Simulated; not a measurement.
Entries from a set of simulations; values are calculated unless marked as measured. Some values are withheld and marked by numbers in brackets.

**Angle-resolved view of bilayer T-PtS2**

The cell holds 6 atoms: 4 S and 2 Pt. Cell: a = 3.543 Å, b = 3.543 Å, c = 22.326 Å, α = 90.0°, β = 90.0°, γ = 120.0°. It derives from PtS2. How the cell was made: sheets cut from a layered crystal; 2 sheets; fields of 0 to 0.4 V/Å follow.; then relaxed. Regions: L1, 1 atom (1 S); L2, 1 atom (1 Pt); L3, 1 atom (1 S); mid, 1 atom (1 S); rest, 2 atoms (1 Pt and 1 S). Vacuum lies along c.

```xyz
6
Lattice="3.5432 0.0000 0.0000 -1.7716 3.0685 0.0000 0.0000 0.0000 22.3264" Properties=species:S:1:pos:R:3
S     0.0000    2.0457   14.5930
Pt    0.0000    0.0000   13.3697
S     1.7716    1.0228   12.1823
S     0.0000    2.0457   10.1441
Pt    0.0000    0.0000    8.9568
S     1.7716    1.0228    7.7335
```

```
method                        : DFT, PBEsol, plane-wave PAW, default files, scalar-relativistic
program                       : unnamed code
settings of one run           : cutoff 420 eV, 12×12×1 k-mesh, Fermi-Dirac occupations, smearing width 0.02 eV, photon energies (21.2, 100, 1486.7, 2984.3, 9251.7) eV, gaussian fwhm 0.3 eV, lorentzian fwhm at zero 0.2 eV, lorentzian slope 0.08 eV per eV, sample temperature 300 K, light linear, analyser angle 10 deg from the beam (unpolarised) or the polarisation (linear), emission gaussian fwhm 0.8 eV, emission angle 75 deg from the normal, DOS method Gaussian, spectral half width 0.2 eV, supercell matrix ([1, 0, 0], [0, 1, 0], [0, 0, 1]), primitive lattice ([3.5432, 0.0, 0.0], [-1.7716, 3.068501, 0.0], [0.0, 0.0, 22.326415]) Å, paw, PAW set soft 2
cost                          : 7 runs, 1.9 min in all on 4 threads of Arm Neoverse V1, shared host (the runs of this entry)
notes                         : Spin–orbit coupling is left out, which matters for the heavy atoms here. The affinity uses the Kohn–Sham gap, which is too small, so the true affinity is lower and the true ionisation potential usually higher.
ionisation potential          : 5.35 eV
electron affinity (Kohn–Sham) : [1]
```

Q: Give the missing entries.

[1] electron affinity (Kohn–Sham) (PtS2): 4.81 eV. The valence top of bilayer T-PtS2 lies 5.35 eV below the vacuum and the lowest empty level 4.81 eV.

[Logs are printed without paths, hosts, clocks, repeated set-up lines and the standing remarks that a program may print on its own settings, such as how far it seeks lower states.]

[Hosts, paths, dates, database ids (printed as entryN), source tags and the programs' standing remarks are cut or masked in the printed files.]

[Maps of the electrostatic potential energy from the program leave out the sawtooth potential of an applied field or a dipole correction, so their vacuum need not be flat; work functions include it.]
